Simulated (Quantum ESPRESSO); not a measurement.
# CdSe: band edges, effective masses and transport

Wanted: the gap, valleys, effective masses and constant-relaxation-time transport of CdSe.

Main program and level: Quantum ESPRESSO 7.5; DFT LDA, scalar-relativistic, plane waves, GBRV ultrasoft pseudopotentials.

**1. The starting structure**

The structure is cubic, space group F-43m (No. 216). Conventional cell: a = 6.141 Å, b = 6.141 Å, c = 6.141 Å, α = 90.00°, β = 90.00°, γ = 90.00°. Nearest to Cd lie 4 Se at 2.66 Å. Se has 4 Cd at 2.66 Å nearest. Farther neighbours and most contacts between anions are not listed.

**2. A first look on a coarse mesh**

A coarse mesh with broad smearing shows cheaply whether there is a gap and how far the cell is from rest. The later settings follow from it.

The input, probe.in:

```
&CONTROL
  calculation = 'scf'
  prefix      = 'x'
  outdir      = './tmp'
  pseudo_dir  = './pseudo'
  tprnfor     = .true.
  tstress     = .true.
  verbosity   = 'high'
/
&SYSTEM
  ibrav       = 0
  nat         = 2
  ntyp        = 2
  ecutwfc     = 40.0
  ecutrho     = 240.0
  occupations = 'smearing'
  smearing    = 'gaussian'
  degauss     = 0.01
/
&ELECTRONS
  conv_thr         = 1.0d-07
  mixing_beta      = 0.7
  electron_maxstep = 100
/
ATOMIC_SPECIES
 Cd    112.4140  Cd.upf
 Se     78.9710  Se.upf
CELL_PARAMETERS angstrom
     0.000000000    3.070271000    3.070271000
     3.070271000    0.000000000    3.070271000
     3.070271000    3.070271000    0.000000000
ATOMIC_POSITIONS crystal
 Cd     0.000000000   0.000000000   0.000000000
 Se     0.750000000   0.750000000   0.750000000
K_POINTS automatic
 6 6 6 0 0 0
```

The run is started by

```console
$ OMP_NUM_THREADS=1 mpirun -n 4 pw.x -nk 4 -in probe.in > probe.out
```

The program printed:

```text
Program PWSCF v.7.5

     This program is part of the open-source Quantum ESPRESSO suite
     for quantum simulation of materials; please cite
         "P. Giannozzi et al., J. Phys.:Condens. Matter 21 395502 (2009);
         "P. Giannozzi et al., J. Phys.:Condens. Matter 29 465901 (2017);
         "P. Giannozzi et al., J. Chem. Phys. 152 154105 (2020);
     in publications or presentations arising from this work. More details at

     Message from routine setup:
     using ibrav=0 with symmetry is DISCOURAGED, use correct ibrav instead

     G-vector sticks info
     --------------------
     sticks:   dense  smooth     PW     G-vecs:    dense   smooth      PW
     Sum        1111     745    223                24357    13371    2229

     Using Slab Decomposition

     bravais-lattice index     =            0
     lattice parameter (alat)  =       8.2052  a.u.
     unit-cell volume          =     390.6220 (a.u.)^3
     number of atoms/cell      =            2
     number of atomic types    =            2
     number of electrons       =        18.00
     number of Kohn-Sham states=           13
     kinetic-energy cutoff     =      40.0000  Ry
     charge density cutoff     =     240.0000  Ry
     scf convergence threshold =      1.0E-07
     mixing beta               =       0.7000
     number of iterations used =            8  plain     mixing
     Exchange-correlation= SLA  PZ   NOGX NOGC
                           (   1   1   0   0   0   0   0)

     celldm(1)=   8.205227  celldm(2)=   0.000000  celldm(3)=   0.000000
     celldm(4)=   0.000000  celldm(5)=   0.000000  celldm(6)=   0.000000

     crystal axes: (cart. coord. in units of alat)
               a(1) = (   0.000000   0.707107   0.707107 )
               a(2) = (   0.707107   0.000000   0.707107 )
               a(3) = (   0.707107   0.707107   0.000000 )

     reciprocal axes: (cart. coord. in units 2 pi/alat)
               b(1) = ( -0.707107  0.707107  0.707107 )
               b(2) = (  0.707107 -0.707107  0.707107 )
               b(3) = (  0.707107  0.707107 -0.707107 )

     PseudoPot. # 1 for Cd read from file:
     ./pseudo/Cd.upf
     Pseudo is Ultrasoft + core correction, Zval = 12.0
     Using radial grid of  889 points,  6 beta functions with:
                l(1) =   0
                l(2) =   0
                l(3) =   1
                l(4) =   1
                l(5) =   2
                l(6) =   2
     Q(r) pseudized with  6 coefficients,  rinner =    1.000   1.000   1.000
                                                       1.000   1.000

     PseudoPot. # 2 for Se read from file:
     ./pseudo/Se.upf
     Pseudo is Ultrasoft + core correction, Zval =  6.0
     Using radial grid of  877 points,  6 beta functions with:
                l(1) =   0
                l(2) =   0
                l(3) =   1
                l(4) =   1
                l(5) =   2
                l(6) =   2
     Q(r) pseudized with  8 coefficients,  rinner =    1.300   1.300   1.300
                                                       1.300   1.300

     atomic species   valence    mass     pseudopotential
     Cd               12.00   112.41400     Cd( 1.00)
     Se                6.00    78.97100     Se( 1.00)

     24 Sym. Ops. (no inversion) found

                                    s                        frac. trans.

      isym =  1     identity

 cryst.   s( 1) = (     1          0          0      )
                  (     0          1          0      )
                  (     0          0          1      )

 cart.    s( 1) = (  1.0000000 -0.0000000  0.0000000 )
                  ( -0.0000000  1.0000000  0.0000000 )
                  ( -0.0000000  0.0000000  1.0000000 )

      isym =  2     180 deg rotation - cart. axis [0,0,1]

 cryst.   s( 2) = (     0          1         -1      )
                  (     1          0         -1      )
                  (     0          0         -1      )

 cart.    s( 2) = ( -1.0000000  0.0000000  0.0000000 )
                  (  0.0000000 -1.0000000  0.0000000 )
                  (  0.0000000 -0.0000000  1.0000000 )

      isym =  3     180 deg rotation - cart. axis [0,1,0]

 cryst.   s( 3) = (     0         -1          1      )
                  (     0         -1          0      )
                  (     1         -1          0      )

 cart.    s( 3) = ( -1.0000000 -0.0000000 -0.0000000 )
                  (  0.0000000  1.0000000 -0.0000000 )
                  (  0.0000000  0.0000000 -1.0000000 )

      isym =  4     180 deg rotation - cart. axis [1,0,0]

 cryst.   s( 4) = (    -1          0          0      )
                  (    -1          0          1      )
                  (    -1          1          0      )

 cart.    s( 4) = (  1.0000000  0.0000000 -0.0000000 )
                  ( -0.0000000 -1.0000000 -0.0000000 )
                  ( -0.0000000 -0.0000000 -1.0000000 )

      isym =  5     120 deg rotation - cart. axis [-1,-1,-1]

 cryst.   s( 5) = (     0          0          1      )
[...]
cart.    s( 5) = (  0.0000000  1.0000000 -0.0000000 )
[...]
isym =  6     120 deg rotation - cart. axis [-1,1,1]

 cryst.   s( 6) = (     1         -1          0      )
[...]
cart.    s( 6) = ( -0.0000000 -1.0000000 -0.0000000 )
[...]
isym =  7     120 deg rotation - cart. axis [1,1,-1]

 cryst.   s( 7) = (    -1          1          0      )
[...]
cart.    s( 7) = ( -0.0000000  1.0000000  0.0000000 )
[...]
isym =  8     120 deg rotation - cart. axis [1,-1,1]

 cryst.   s( 8) = (     0          0         -1      )
[...]
cart.    s( 8) = (  0.0000000 -1.0000000  0.0000000 )
[...]
isym =  9     120 deg rotation - cart. axis [1,1,1]

 cryst.   s( 9) = (     0          1          0      )
[...]
cart.    s( 9) = ( -0.0000000  0.0000000  1.0000000 )
[...]
isym = 10     120 deg rotation - cart. axis [-1,1,-1]

 cryst.   s(10) = (    -1          0          1      )
[...]
cart.    s(10) = (  0.0000000 -0.0000000  1.0000000 )
[...]
isym = 11     120 deg rotation - cart. axis [1,-1,-1]

 cryst.   s(11) = (     1          0         -1      )
[...]
cart.    s(11) = (  0.0000000  0.0000000 -1.0000000 )
[...]
isym = 12     120 deg rotation - cart. axis [-1,-1,1]

 cryst.   s(12) = (     0         -1          0      )
[...]
-7.7670  -3.1046  -3.1046  -3.0897  -2.8245  -2.7943   2.8719   4.1157
     4.1157   6.8604   9.3494  11.2473  11.2473

     occupation numbers
     1.0000   1.0000   1.0000   1.0000   1.0000   1.0000   1.0000   1.0000
     1.0000   0.0000   0.0000   0.0000   0.0000

          k = 0.3536 0.1179-0.1179 (  1663 PWs)   bands (ev):

    -7.6174  -3.0733  -3.0519  -2.9175  -2.7874  -2.7822   1.5999   3.6230
     3.7155   7.6385   9.3735  11.2223  11.7853

     occupation numbers
     1.0000   1.0000   1.0000   1.0000   1.0000   1.0000   1.0000   1.0000
     1.0000   0.0000   0.0000   0.0000   0.0000

          k =-0.2357-0.4714 0.4714 (  1669 PWs)   bands (ev):

    -7.4963  -3.0537  -3.0309  -2.8296  -2.7817  -2.5244   0.5533   3.1115
     3.6232   7.7605  10.0914  11.6208  11.6527

     occupation numbers
     1.0000   1.0000   1.0000   1.0000   1.0000   1.0000   1.0000   1.0000
     1.0000   0.0000   0.0000   0.0000   0.0000

          k =-0.1179-0.3536 0.3536 (  1664 PWs)   bands (ev):

    -7.5265  -3.0544  -3.0500  -2.8106  -2.8086  -2.6029   0.8065   2.9824
     3.9088   7.7745  10.3673  11.1895  11.4042

     occupation numbers
     1.0000   1.0000   1.0000   1.0000   1.0000   1.0000   1.0000   1.0000
     1.0000   0.0000   0.0000   0.0000   0.0000

          k = 0.0000-0.2357 0.2357 (  1664 PWs)   bands (ev):

[...]
occupation numbers
[...]
k = 0.4714 0.0000-0.0000 (  1668 PWs)   bands (ev):

[...]
occupation numbers
[...]
k =-0.1179-0.5893 0.5893 (  1674 PWs)   bands (ev):

[...]
occupation numbers
[...]
k =-0.0000-0.4714 0.4714 (  1668 PWs)   bands (ev):

[...]
occupation numbers
[...]
k =-0.7071 0.0000 0.0000 (  1660 PWs)   bands (ev):

    -7.4097  -2.9807  -2.9143  -2.9143  -2.7527  -2.4842   0.5965   2.8491
     2.8491   7.6386   8.2232  13.3624  14.4899

     occupation numbers
     1.0000   1.0000   1.0000   1.0000   1.0000   1.0000   1.0000   1.0000
     1.0000   0.0000   0.0000   0.0000   0.0000

          k =-0.2357-0.4714 0.7071 (  1669 PWs)   bands (ev):

    -7.4983  -3.0229  -3.0147  -2.8727  -2.7834  -2.5913   1.0072   2.6923
     3.4209   8.5534   9.3529  10.7642  12.8600

     occupation numbers
     1.0000   1.0000   1.0000   1.0000   1.0000   1.0000   1.0000   1.0000
     1.0000   0.0000   0.0000   0.0000   0.0000

          k =-0.1179-0.3536 0.5893 (  1670 PWs)   bands (ev):

    -7.4390  -3.0168  -2.9899  -2.8387  -2.7977  -2.4159   0.6509   2.3755
     3.1387   8.8129   9.8194  10.9777  12.9055

     occupation numbers
     1.0000   1.0000   1.0000   1.0000   1.0000   1.0000   1.0000   1.0000
     1.0000   0.0000   0.0000   0.0000   0.0000

          k =-0.7071 0.2357 0.0000 (  1668 PWs)   bands (ev):

    -7.4102  -2.9840  -2.9663  -2.8681  -2.7820  -2.3932   0.6628   2.5662
     2.5752   8.8569   9.0479  11.9608  12.4568

     occupation numbers
     1.0000   1.0000   1.0000   1.0000   1.0000   1.0000   1.0000   1.0000
     1.0000   0.0000   0.0000   0.0000   0.0000

     the Fermi energy is     4.8131 ev

!    total energy              =    -157.78356479 Ry
     estimated scf accuracy    <          8.9E-09 Ry
     smearing contrib. (-TS)   =      -0.00003976 Ry
     internal energy E=F+TS    =    -157.78352503 Ry

     The total energy is F=E-TS. E is the sum of the following terms:
     one-electron contribution =     -42.59664299 Ry
     hartree contribution      =      34.12240386 Ry
     xc contribution           =     -68.23736210 Ry
     ewald contribution        =     -81.07192381 Ry

     convergence has been achieved in   7 iterations

     negative rho (up, down):  2.109E-02 0.000E+00

     Forces acting on atoms (cartesian axes, Ry/au):

     atom    1 type  1   force =     0.00000000    0.00000000   -0.00000000
     atom    2 type  2   force =    -0.00000000   -0.00000000    0.00000000
     The non-local contrib.  to forces
     atom    1 type  1   force =     0.00000000    0.00000000   -0.00000000
     atom    2 type  2   force =    -0.00000000   -0.00000000    0.00000000
     The ionic contribution  to forces
     atom    1 type  1   force =     0.00000000   -0.00000000    0.00000000
     atom    2 type  2   force =    -0.00000000    0.00000000    0.00000000
     The local contribution  to forces
     atom    1 type  1   force =     0.00000000    0.00000000    0.00000000
     atom    2 type  2   force =    -0.00000000   -0.00000000   -0.00000000
     The core correction contribution to forces
     atom    1 type  1   force =     0.00000000    0.00000000    0.00000000
     atom    2 type  2   force =    -0.00000000   -0.00000000   -0.00000000
     The Hubbard contrib.    to forces
     atom    1 type  1   force =     0.00000000    0.00000000    0.00000000
     atom    2 type  2   force =     0.00000000    0.00000000    0.00000000
     The SCF correction term to forces
     atom    1 type  1   force =     0.00000000   -0.00000000   -0.00000000
     atom    2 type  2   force =     0.00000000   -0.00000000    0.00000000

     Total force =     0.000000     Total SCF correction =     0.000000

     Computing stress (Cartesian axis) and pressure

     negative rho (up, down):  2.109E-02 0.000E+00
          total   stress  (Ry/bohr**3)                   (kbar)     P=      -31.98
  -0.00021741   0.00000000   0.00000000          -31.98        0.00        0.00
   0.00000000  -0.00021741   0.00000000            0.00      -31.98        0.00
  -0.00000000   0.00000000  -0.00021741           -0.00        0.00      -31.98

     kinetic stress (kbar)   8561.79     -0.00      0.00
                               -0.00   8561.79      0.00
                                0.00      0.00   8561.79

     local   stress (kbar)   -281.47     -0.00     -0.00
                               -0.00   -281.47     -0.00
                               -0.00     -0.00   -281.47

     nonloc. stress (kbar)   1018.42     -0.00     -0.00
                               -0.00   1018.42      0.00
                               -0.00      0.00   1018.42

     hartree stress (kbar)   4283.41     -0.00     -0.00
                               -0.00   4283.41     -0.00
                               -0.00     -0.00   4283.41

     exc-cor stress (kbar)  15253.77      0.00      0.00
                                0.00  15253.77      0.00
                                0.00      0.00  15253.77

     corecor stress (kbar) -18690.89     -0.00     -0.00
                               -0.00 -18690.89     -0.00
                               -0.00     -0.00 -18690.89

     ewald   stress (kbar) -10177.01      0.00      0.00
                                0.00 -10177.01      0.00
                                0.00      0.00 -10177.01

     hubbard stress (kbar)      0.00      0.00      0.00
                                0.00      0.00      0.00
                                0.00      0.00      0.00

     DFT-D   stress (kbar)      0.00      0.00      0.00
[...]
XDM     stress (kbar)      0.00      0.00      0.00
[...]
dft-nl  stress (kbar)      0.00      0.00      0.00
                                0.00      0.00      0.00
                                0.00      0.00      0.00

     TS-vdW  stress (kbar)      0.00      0.00      0.00
                                0.00      0.00      0.00
                                0.00      0.00      0.00

     MDB     stress (kbar)      0.00      0.00      0.00
                                0.00      0.00      0.00
                                0.00      0.00      0.00

     3D-RISM stress (kbar)      0.00      0.00      0.00
                                0.00      0.00      0.00
                                0.00      0.00      0.00

     Writing all to output data dir ./tmp/x.save/ :
     XML data file, charge density, pseudopotentials, collected wavefunctions

   JOB DONE.
```

Wall time 3.5 s (4 MPI ranks of Arm Neoverse V1, shared host); peak memory 0.08 GiB; 13 s of CPU time.

Numbers from this step:

```
free energy                  : -2146.7548 eV
energy per atom              : -1073.3772 eV
volume per atom              : 28.94 Å³
pressure                     : -3.198 GPa
gap on the ground-state mesh : 0.2423 eV
```

The cell starts stretched (-3.2 GPa), and the mesh shows a gap of 0.24 eV.

(Continued in part 2 of 5.)

[Launcher and loader lines and one remark on files are left out of these logs.]

[Logs are printed without paths, hosts, clocks, repeated set-up lines and the standing remarks that a program may print on its own settings, such as how far it seeks lower states.]

[Hosts, paths, dates, database ids (printed as entryN), source tags and the programs' standing remarks are cut or masked in the printed files.]
